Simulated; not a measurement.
## CaF2 (Fluorite, Fm-3m): lattice thermal conductivity

Wanted: κ(T), lifetimes and mean free paths for CaF2 (Fluorite).

Experimental results on record:
- thermal conductivity 9.76 W/m/K near room temperature (given in “Predicting the lattice thermal conductivity of solids by solving the Boltzmann transport equation: AFLOW - AAPL an automated, accurate and efficient framework”, 2017, arXiv:1611.05481)

Calculated with an electronic-structure code; DFT r2SCAN, scalar-relativistic, plane waves, PAW.

## 1. The structure

It takes space group Fm-3m (No. 225, cubic). The conventional cell has a = 5.462 Å, b = 5.462 Å, c = 5.462 Å, α = 90.00°, β = 90.00°, γ = 90.00°. Nearest to Ca lie 8 F at 2.37 Å. Nearest to F lie 4 Ca at 2.37 Å. Farther neighbours and most contacts between anions are not listed.

As a file:

```cif
data_structure
_symmetry_space_group_name_H-M 'P 1'
_symmetry_Int_Tables_number 1
_cell_length_a 3.8622
_cell_length_b 3.8622
_cell_length_c 3.8622
_cell_angle_alpha 60.000
_cell_angle_beta 60.000
_cell_angle_gamma 60.000
_cell_volume 40.74
loop_
_atom_site_label
_atom_site_type_symbol
_atom_site_fract_x
_atom_site_fract_y
_atom_site_fract_z
_atom_site_occupancy
Ca1 Ca 0.00000 0.00000 0.00000 1
F2 F 0.25000 0.25000 0.25000 1
F3 F 0.75000 0.75000 0.75000 1
```

## 2. Probe on a coarse mesh

A cheap single point shows whether the cell is a metal or an insulator and how far it is from rest; that sets the k-mesh and the occupations of what follows.

The input, input.yaml:

```yaml
crystal:
  lattice:
    - [0.0, 2.731, 2.731]
    - [2.731, 0.0, 2.731]
    - [2.731, 2.731, 0.0]
  atoms:
    - { symbol: Ca, position: [0.0, 0.0, 0.0] }
    - { symbol: F, position: [0.25, 0.25, 0.25] }
    - { symbol: F, position: [0.75, 0.75, 0.75] }
kpoints:
  mp_grid: { grid: [6, 6, 6] }
hamiltonian:
  xc: r2scan
scf:
  occupations: { method: gaussian, width: 0.1 }
output:
  forces: true
  stress: true
  eigenvalues: true
```

On the command line:

```console
> dft run input.yaml --threads 18 --pin off --max-ram 92160MiB --backend cuda --events-out ev --progress --plain --runs-dir out
```

Numbers of over 12 decimals in the logs are rounded to 6 here.

The log of the run:

```text
Engine: dft, aarch64-unknown-linux-gnu
Pseudopotentials: kind: paw
Pseudopotential: Ca, paw, valence charge 10, recommended cutoff 500 eV (meta_gga), Ca.paw
Pseudopotential: F, paw, valence charge 7, recommended cutoff 500 eV (meta_gga), F.paw
Functional definition: r2SCAN
  parameter k0 = 0.174
  parameter k1 = 0.065
  parameter a1 = 4.9479
  exchange = r2scan_x(k0 = k0, k1 = k1, a1 = a1)
  correlation = r2scan_c
device memory: the entry about to start is reckoned to put 0.9 GiB on a device that reports 182.5 GiB free
GPU FFT provider: cuFFT
GPU libraries: cuBLAS 13.8.1, cuFFT 12.4.0, cuSOLVER 12.3.2
GPU matrix products: emulated (plane waves: as basis.precision tells), large ones in fixed point in workspaces of 1.00 GiB
Crystal: 3 atoms, lattice volume = 40.738 Å³
Basis set: ecut = 500 eV, 1037 PW (Γ), exchange–correlation on 120×120×120 points (64 copies of the dense FFT grid, shifted against one another)
Bands: 16, of which v1, the nominal top of the filled ones, is band 12 counted from 1 (11 counted from 0)
Symmetry: 48 space group operations
Space group: Fm-3m (ITA 225), of the structure as read, at distance tolerance 3.4e-5 Å
k-points: 16 of 216
Non-local potential: Ca, projectors of the file, l = 0: 3, l = 1: 2, l = 2: 2
Non-local potential: F, projectors of the file, l = 0: 2, l = 1: 2, l = 2: 1
PAW form: soft (Blöchl's): semilocal exchange-correlation on the pseudo side does not see the compensation charge
PAW frozen core: Ca, regenerated for the run's functional (the file was generated under x = pbe(κ = 0.804, μ = 0.219515), c = pbe(β = 0.066725))
PAW frozen core: F, regenerated for the run's functional (the file was generated under x = pbe(κ = 0.804, μ = 0.219515), c = pbe(β = 0.066725))
PAW one-centre angular grid: Ca, 302 points (default); XC on 160 Gauss nodes
PAW one-centre angular grid: F, 302 points (default); XC on 160 Gauss nodes
Initial density: superposition of atomic densities (neutral atoms: chi_scale 0, normalization atom), corrected by the library's trained network
Initial wavefunctions: pseudopotential atomic-orbital guess
GPU buffer pool allocated for 27000 grid points (all kernels)
GPU transforms: local potential and band sums: pruned to the plane-wave sphere, on 30×30×30
Functional: x = r2scan, c = r2scan; τ floored in thin density (d = 2e-4 eV/Å³)
SCF iter   1: F=—  HF=-3448.048237 eV  |F-HF|=—  |Δ(HF+E_count)|=         —  Δρ=9.95e-3  dr2=3.86e-2  dr2_τ=6.89e-2  ethr=1.77e-3  ⟨swp⟩=6.4  Hψ=1592  notcnv=0
preconditioner: auto → none  [insulator: Δε(μ)=8.241 eV  Ē_g=19.778 eV  σ=0.100 eV  W_gap=1.00  n_scr=14 (ndim 8)  ℏωp=27.3 eV  f_vac=0.116  D(μ)=0.00/eV (n_scr^D=0)  ε∞_Penn≈2.9]
SCF iter   2: F=—  HF=-3448.118983 eV  |F-HF|=—  |Δ(HF+E_count)|=   7.07e-2  Δρ=6.04e-3  dr2=4.68e-3  dr2_τ=1.42e-3  ethr=1.61e-4  ⟨swp⟩=2.1  Hψ=625  notcnv=0
SCF iter   3: F=—  HF=-3448.117963 eV  |F-HF|=—  |Δ(HF+E_count)|=   1.02e-3  Δρ=1.75e-3  dr2=5.07e-4  dr2_τ=1.03e-4  ethr=1.95e-5  ⟨swp⟩=2.0  Hψ=425  notcnv=0
SCF iter   4: F=—  HF=-3448.117924 eV  |F-HF|=—  |Δ(HF+E_count)|=   3.94e-5  Δρ=4.19e-4  dr2=1.82e-5  dr2_τ=7.61e-6  ethr=2.11e-6  ⟨swp⟩=2.1  Hψ=369  notcnv=0
SCF iter   5: F=—  HF=-3448.117886 eV  |F-HF|=—  |Δ(HF+E_count)|=   3.78e-5  Δρ=4.05e-5  dr2=1.88e-7  dr2_τ=5.82e-8  ethr=7.59e-8  ⟨swp⟩=2.2  Hψ=457  notcnv=0
SCF iter   6: F=-3448.117886 eV  HF=-3448.117886 eV  |F-HF|=2.92e-10  |Δ(HF+E_count)|=   1.51e-7  Δρ=1.99e-6  dr2=6.48e-10  dr2_τ=1.13e-10  ethr=4.17e-10  ⟨swp⟩=5.2  Hψ=1305  notcnv=0
SCF 1 converged in 6 iterations: F = -3448.117886 eV  dr2 = 6.48e-10
  greatest PAW one-centre occupation: 0.995 electrons in one spin orbital (limit 2), on the Ca atom at site 0 (counted from 0), in its partial waves of l = 0
SCF converged after 6 iterations
Free energy (F): -3448.117886 eV
Harris-Foulkes:  -3448.117886 eV  (|F-HF|=2.92e-10)
Internal energy: -3448.117886 eV  (E = F + TS)
E sigma→0 (E₀):  -3448.117886 eV
Fermi energy:    6.725017 eV
--- Per-component energies (eV) ---
  E_band       = -209.397653
  E_kinetic    = 696.623653
  E_local      = -1790.446203  (includes V_loc(G=0)·N_el)
  E_nonlocal   = 208.346170
  E_hartree    = 638.309671
  E_xc         = -297.386332
  E_vxc        = -429.370165  (∫ρ·V_xc dr)
  E_paw        = -1269.893124  (= ΣΔE_a)
  E_vpaw       = -200.106436  (= ΣTr[D̂ρ^β])
  E_aug_tail   = 0.002090  (compensation charges beyond the density's cutoff)
  E_vtau       = 28.933220  (kinetic-family band-sum trace: ∫τ·v_τ [+ j·A + Jᵃ·Aᵃ] dr)
  E_ewald      = -1633.390363
  E_core_change = -0.283448  (= ΣΔE_core)
  E_smearing   = -0.000000  (= −TS)
  E_closure    = 0.000000  (closes the sum)
  Σ components = -3448.117886   (vs F -3448.117886, Δ=0.00e0)
--- Forces (eV/Å), atoms counted from 1 ---
  atom   1  Ca     0.00000000    -0.00000000     0.00000000
  atom   2  F      0.00000000    -0.00000000     0.00000000
  atom   3  F     -0.00000000     0.00000000     0.00000000
  max |Σ_I F_I| component: 8.10e-18 eV/Å
--- Stress (GPa, compression-positive) ---
       -1.092678       0.000000       0.000000
        0.000000      -1.092678       0.000000
       -0.000000      -0.000000      -1.092678
  P = ⅓ Tr σ = -1.0927 GPa (-10.927 kbar)
--- Band table (eV; the first three rows and the last of 16) ---
  k-point 0: bands = [... 8 lower, 0.6511, 2.4873, 2.4873, 2.4873, 10.7026, 12.7380, 12.7380, 14.9099]
  k-point 1: bands = [... 8 lower, 0.8635, 2.1988, 2.3664, 2.3664, 11.3685, 12.7859, 12.7859, 14.6680]
  k-point 2: bands = [... 8 lower, 1.2739, 1.7183, 2.0924, 2.0924, 12.6049, 12.8814, 12.8814, 14.3893]
  k-point 15: bands = [... 8 lower, 1.3904, 2.0392, 2.4517, 2.6829, 11.7318, 13.3699, 13.4062, 13.9460]
```

Run time: 1.3 s. Hardware: 1 × NVIDIA GB200 with 18 threads of Arm Neoverse V2, shared host; peak memory 1.1 GiB.

In the SCF lines HF is the Harris–Foulkes energy and dr2 the Hartree energy of the density residual, in eV; the loop may stop once dr2 is under the threshold and the program's other checks hold. Hψ counts applications of the Hamiltonian.

This step gave:

```
pressure          : -1.093 GPa
gap on the k-mesh : 7.957 eV
volume per atom   : 13.58 Å³
```

The start is under -1.1 GPa at this level and looks like an insulator or semiconductor on this mesh.

## 3. Finding the static equilibrium

Phonons are second derivatives about a minimum, so cell and atoms are relaxed first, inside the symmetry of the start.

input.yaml, the sections that differ from step 2:

```yaml
kpoints:
  mp_grid: { grid: [8, 8, 8] }
scf:
  occupations: { method: gaussian, width: 0.02 }
relax:
  adjacent_minimum: "off"
  f_tol: 0.005
  max_steps: 80
  cell: { stress_tol: 0.05 }
# crystal, hamiltonian, output: as in step 2
```

The log of the run:

```text
[...]
Crystal: 3 atoms, lattice volume = 40.738 Å³
Basis set: ecut = 500 eV, 1037 PW (Γ), exchange–correlation on 120×120×120 points (64 copies of the dense FFT grid, shifted against one another)
Bands: 16, of which v1, the nominal top of the filled ones, is band 12 counted from 1 (11 counted from 0)
Symmetry: 48 space group operations
[...]
k-points: 29 of 512
[...]
SCF iter   1: F=—  HF=-3448.048282 eV  |F-HF|=—  |Δ(HF+E_count)|=         —  Δρ=9.99e-3  dr2=3.89e-2  dr2_τ=6.90e-2  ethr=1.77e-3  ⟨swp⟩=7.0  Hψ=2891  notcnv=0
[...]
SCF iter   2: F=—  HF=-3448.119067 eV  |F-HF|=—  |Δ(HF+E_count)|=   7.08e-2  Δρ=6.09e-3  dr2=4.79e-3  dr2_τ=1.44e-3  ethr=1.62e-4  ⟨swp⟩=3.0  Hψ=1208  notcnv=0
[...]
SCF iter   6: F=-3448.117930 eV  HF=-3448.117930 eV  |F-HF|=4.24e-10  |Δ(HF+E_count)|=   1.47e-7  Δρ=2.10e-6  dr2=5.31e-10  dr2_τ=1.46e-10  ethr=4.17e-10  ⟨swp⟩=5.0  Hψ=2325  notcnv=0
SCF 1 converged in 6 iterations: F = -3448.117930 eV  dr2 = 5.31e-10
[...]
relax step   1: F+E_penalty+E_count = -3448.11793038 eV  Δ(F+E_penalty+E_count) = +0.000e0 eV  max|allowed force component| = 1.542e-18 eV/Å  Δτ_max = 0.0000 Å  P = -1.093 GPa  Ω = 40.738 Å³  (6 SCF iters, dr2 threshold 1.00e-7 eV, accepted)
[...]
Crystal: 3 atoms, lattice volume = 40.299 Å³
Basis set: ecut = 500 eV, 965 PW (Γ), exchange–correlation on 120×120×120 points (64 copies of the dense FFT grid, shifted against one another)
[...]
iter 1 solved again at ethr=1.36e-6 eV; its pass at ethr=3.10e-3 eV (dr2=3.25e-4 eV) is discarded
[...]
SCF iter   2: F=—  HF=-3448.119991 eV  |F-HF|=—  |Δ(HF+E_count)|=   2.32e-3  Δρ=4.21e-4  dr2=5.56e-5  dr2_τ=7.74e-6  ethr=1.36e-6  ⟨swp⟩=2.0  Hψ=928  notcnv=0
[...]
SCF iter   5: F=-3448.119970 eV  HF=-3448.119970 eV  |F-HF|=8.01e-9  |Δ(HF+E_count)|=   1.70e-7  Δρ=5.77e-6  dr2=5.87e-9  dr2_τ=3.56e-9  ethr=1.25e-9  ⟨swp⟩=5.0  Hψ=2158  notcnv=0
SCF 2 converged in 5 iterations: F = -3448.119970 eV  dr2 = 5.87e-9
relax step   2: F+E_penalty+E_count = -3448.11996988 eV  Δ(F+E_penalty+E_count) = -2.039e-3 eV  max|allowed force component| = 2.120e-17 eV/Å  Δτ_max = 0.0000 Å  P = -0.163 GPa  Ω = 40.299 Å³  energy of the carried Pulay correction = +3.068e-4 eV  (5 SCF iters, dr2 threshold 3.00e-7 eV, accepted)
[...]
Crystal: 3 atoms, lattice volume = 40.223 Å³
[...]
SCF iter   4: F=-3448.120062 eV  HF=-3448.120062 eV  |F-HF|=2.92e-9  |Δ(HF+E_count)|=   8.54e-9  Δρ=8.34e-6  dr2=1.72e-8  dr2_τ=3.35e-9  ethr=2.78e-10  ⟨swp⟩=5.2  Hψ=2219  notcnv=0
SCF 3 converged in 4 iterations: F = -3448.120062 eV  dr2 = 1.72e-8
relax step   3: F+E_penalty+E_count = -3448.12006188 eV  Δ(F+E_penalty+E_count) = -9.200e-5 eV  max|allowed force component| = 3.200e-17 eV/Å  Δτ_max = 0.0000 Å  P = +0.003 GPa  Ω = 40.223 Å³  energy of the carried Pulay correction = +3.606e-4 eV  (4 SCF iters, dr2 threshold 6.67e-8 eV, accepted)
[...]
SCF iter   1: F=—  HF=-3448.119656 eV  |F-HF|=—  |Δ(HF+E_count)|=         —  Δρ=5.97e-5  dr2=1.53e-7  dr2_τ=4.78e-7  ethr=1.07e-7  ⟨swp⟩=3.4  Hψ=4188  notcnv=0
[...]
SCF iter   2: F=—  HF=-3448.119671 eV  |F-HF|=—  |Δ(HF+E_count)|=   1.45e-5  Δρ=2.87e-5  dr2=4.11e-8  dr2_τ=6.13e-8  ethr=6.36e-10  ⟨swp⟩=2.0  Hψ=779  notcnv=0
[...]
SCF iter   5: F=-3448.119671 eV  HF=-3448.119671 eV  |F-HF|=1.36e-12  |Δ(HF+E_count)|=  1.16e-10  Δρ=2.23e-7  dr2=6.38e-12  dr2_τ=4.30e-12  ethr=1.00e-12  ⟨swp⟩=5.4  Hψ=1962  notcnv=0
SCF 4 converged in 5 iterations: F = -3448.119671 eV  dr2 = 6.38e-12
relax step   4: F+E_penalty+E_count = -3448.11967078 eV  Δ(F+E_penalty+E_count) = +3.911e-4 eV  max|allowed force component| = 2.930e-17 eV/Å  Δτ_max = 0.0000 Å  P = +0.014 GPa  Ω = 40.223 Å³  stress off target by 1.41e-2 GPa  SCF on the basis re-selected at this cell (its energy is not comparable with the rows above)  (5 SCF iters)
basis re-selected at this cell: Δ(F+E_penalty+E_count) = +3.911e-4 eV, ΔP = +0.011 GPa vs the last step (what re-selecting the basis moved, of the pressure what is left beyond the Pulay correction that the steps carried, after the strain that the cell walked since its last selection, with what the two solves' SCF thresholds leave and, on support functions, any second-order correction that the steps lacked; it is no m [...]
SCF converged after 5 iterations
Free energy (F): -3448.119671 eV
[...]
Internal energy: -3448.119671 eV  (E = F + TS)
E sigma→0 (E₀):  -3448.119671 eV
Fermi energy:    6.884678 eV
[...]
--- Stress (GPa, compression-positive) ---
        0.014059       0.000000      -0.000000
       -0.000000       0.014059       0.000000
       -0.000000       0.000000       0.014059
  P = ⅓ Tr σ = 0.0141 GPa (0.141 kbar)
--- Band table (eV; the first three rows and the last of 29) ---
  k-point 0: bands = [... 8 lower, 0.7331, 2.6074, 2.6074, 2.6074, 10.9011, 12.9112, 12.9112, 15.1358]
  k-point 1: bands = [... 8 lower, 0.8619, 2.4310, 2.5360, 2.5360, 11.2981, 12.9405, 12.9405, 14.9810]
  k-point 2: bands = [... 8 lower, 1.1666, 2.0571, 2.3535, 2.3535, 12.1995, 13.0109, 13.0109, 14.7247]
  k-point 28: bands = [... 8 lower, 1.8145, 1.8145, 2.5966, 2.7732, 11.9922, 13.4886, 13.8086, 13.8086]
--- Relaxed structure (3 steps of the walk, 3 accepted, 1 SCFs on fresh bases) ---
  F+E_penalty+E_count = -3448.11967078 eV   max|allowed force component| = 2.930e-17 eV/Å   (the final SCF, on the basis selected at the relaxed cell)
  cell:  # Å, volume = 40.2229 Å³
    - [0, 2.719451, 2.719451]
    - [2.719451, 0, 2.719451]
    - [2.719451, 2.719451, 0]
  atoms:
    - { symbol: Ca, position: [0, 0, 0] }
    - { symbol: F, position: [0.25, 0.25, 0.25] }
    - { symbol: F, position: [0.750000, 0.750000, 0.750000] }
```

Wall time 2.8 s (1 × NVIDIA GB200 with 18 threads); peak memory 1.1 GiB; 5.2 s of CPU time.

Step by step:

```csv
step,energy less that of the first step (eV),largest force component (eV/Å),pressure (GPa),volume (Å³)
1,0.0000,0.0000,-1.09,40.74
2,-0.0020,0.0000,-0.16,40.30
3,-0.0021,0.0000,0.00,40.22
4*,-0.0017,0.0000,0.01,40.22
```

Relaxation steps marked * repeat the geometry before them on a plane-wave basis chosen anew for their cell, so energy and pressure can jump there.

The run keeps the 48 symmetry operations that it works with, so distortions that break them were not tested.

```csv
"conventional cell, symmetrised",before,after,change
a (Å),5.462,5.439,-0.4 %
b (Å),5.462,5.439,-0.4 %
c (Å),5.462,5.439,-0.4 %
volume (Å³/atom),13.58,13.41,-1.3 %
```

Final coordinates:

```xyz
3
Lattice="0.0000 2.7195 2.7195 2.7195 0.0000 2.7195 2.7195 2.7195 0.0000" Properties=species:S:1:pos:R:3 pbc="T T T"
Ca    0.0000    0.0000    0.0000
F     1.3597    1.3597    1.3597
F     4.0792    4.0792    4.0792
```

This step gave:

| Quantity | Value |
| --- | --- |
| pressure | 0.01406 GPa |
| gap on the k-mesh | 8.033 eV |
| volume per atom | 13.41 Å³ |

The relaxation ends with a pressure of 0.01 GPa.

## 4. Tight relaxation

The thresholds are tightened for a last relaxation ahead of the phonons, and where mesh or smearing change with them the cell follows.

The input, input.yaml:

```yaml
crystal:
  lattice:
    - [0.0, 2.7194514178, 2.7194514178]
    - [2.7194514178, 0.0, 2.7194514178]
    - [2.7194514178, 2.7194514178, 0.0]
  atoms:
    - { symbol: Ca, position: [0.0, 0.0, 0.0] }
    - { symbol: F, position: [0.25, 0.25, 0.25] }
    - { symbol: F, position: [0.75, 0.75, 0.75] }
kpoints:
  mp_grid: { grid: [9, 9, 9] }
hamiltonian:
  xc: r2scan
scf:
  occupations: { method: fixed }
output:
  forces: true
  stress: true
  eigenvalues: true
relax:
  adjacent_minimum: "off"
  f_tol: 0.001
  max_steps: 60
  cell: { stress_tol: 0.01 }
```

The log of the run:

```text
[...]
GPU FFT provider: cuFFT
GPU libraries: cuBLAS 13.8.1, cuFFT 12.4.0, cuSOLVER 12.3.2
[...]
Crystal: 3 atoms, lattice volume = 40.223 Å³
Basis set: ecut = 500 eV, 965 PW (Γ), exchange–correlation on 120×120×120 points (64 copies of the dense FFT grid, shifted against one another)
[...]
k-point 34: bands = [... 8 lower, 1.6884, 1.9210, 2.5848, 2.7248, 12.0051, 13.4732, 13.7565, 13.9099]
--- Relaxed structure (2 steps of the walk, 2 accepted, 1 SCFs on fresh bases) ---
[...]
cell:  # Å, volume = 40.2284 Å³
    - [0, 2.719574, 2.719574]
    - [2.719574, 0, 2.719574]
    - [2.719574, 2.719574, 0]
  atoms:
    - { symbol: Ca, position: [0, 0, 0] }
    - { symbol: F, position: [0.250000, 0.250000, 0.250000] }
    - { symbol: F, position: [0.75, 0.75, 0.75] }
[key lines of the parts left out:]
SCF converged after 4 iterations
Free energy (F): -3448.119654 eV
Fermi energy:    2.848676 eV
P = ⅓ Tr σ = 0.0023 GPa (0.023 kbar)
```

Run time: 2.6 s. Hardware: 1 × NVIDIA GB200 with 18 threads; peak memory 1.1 GiB.

Little changed from the start: no atom moved by 0.005 Å and no cell edge by 0.1 %.

Numbers from this step:

| Property | Result |
| --- | --- |
| pressure | 0.002297 GPa |
| gap on the k-mesh | 8.050 eV |

The residual pressure is 0.0023 GPa, small enough for phonons.

## 5. A faulty attempt

This input was changed on purpose, to see how the program answers.

The input, input.yaml:

```yaml
crystal:
  lattice:
    - [0.0, 2.7195741635, 2.7195741635]
    - [2.7195741635, 0.0, 2.7195741635]
    - [2.7195741635, 2.7195741635, 0.0]
  atoms:
    - { symbol: Ca, position: [0.0, 0.0, 0.0] }
    - { symbol: F, position: [0.25, 0.25, 0.25] }
    - { symbol: F, position: [0.75, 0.75, 0.75] }
kpoints:
  mp_grid: { grid: [6, 6, 6] }
hamiltonian:
  xc: r2scan
scf:
  occupations: { method: fixed }
  max_iter: 60
output:
  eigenvalues: true
phonons:
  supercell: [2, 2, 2]
  dielectric: false
  lattice_thermal_conductivity:
    qmesh: [11, 11, 11]
    temperatures: [300]
    isotope_mass_variance: [{ species: Ca, variance: 0.0002976 }, { species: F, variance: 0.0 }]
```

The log of the run:

```text
Error: invalid value for `phonons.lattice_thermal_conductivity`: set without third_order — the Boltzmann solve scatters phonons through the third-order force constants, which that block's batch computes; add phonons.third_order (supercell and pair_cutoff), or remove lattice_thermal_conductivity
```

Elapsed: 0.02 s, on 18 threads; peak memory 0.035 GiB.

The program refused the input before any cycle.

The program's message: “Error: invalid value for `phonons.lattice_thermal_conductivity`: set without third_order — the Boltzmann solve scatters phonons through the third-order force constants, which that block's batch comput …”

The fault put into the input: a conductivity without third-order constants.

[end of part 1 of 3]

[Logs are printed without paths, hosts, clocks, repeated set-up lines and the standing remarks that a program may print on its own settings, such as how far it seeks lower states.]

[Hosts, paths, dates, database ids (printed as entryN), source tags and the programs' standing remarks are cut or masked in the printed files.]

[A step with changed settings may run another functional than the one named; its input shows which.]
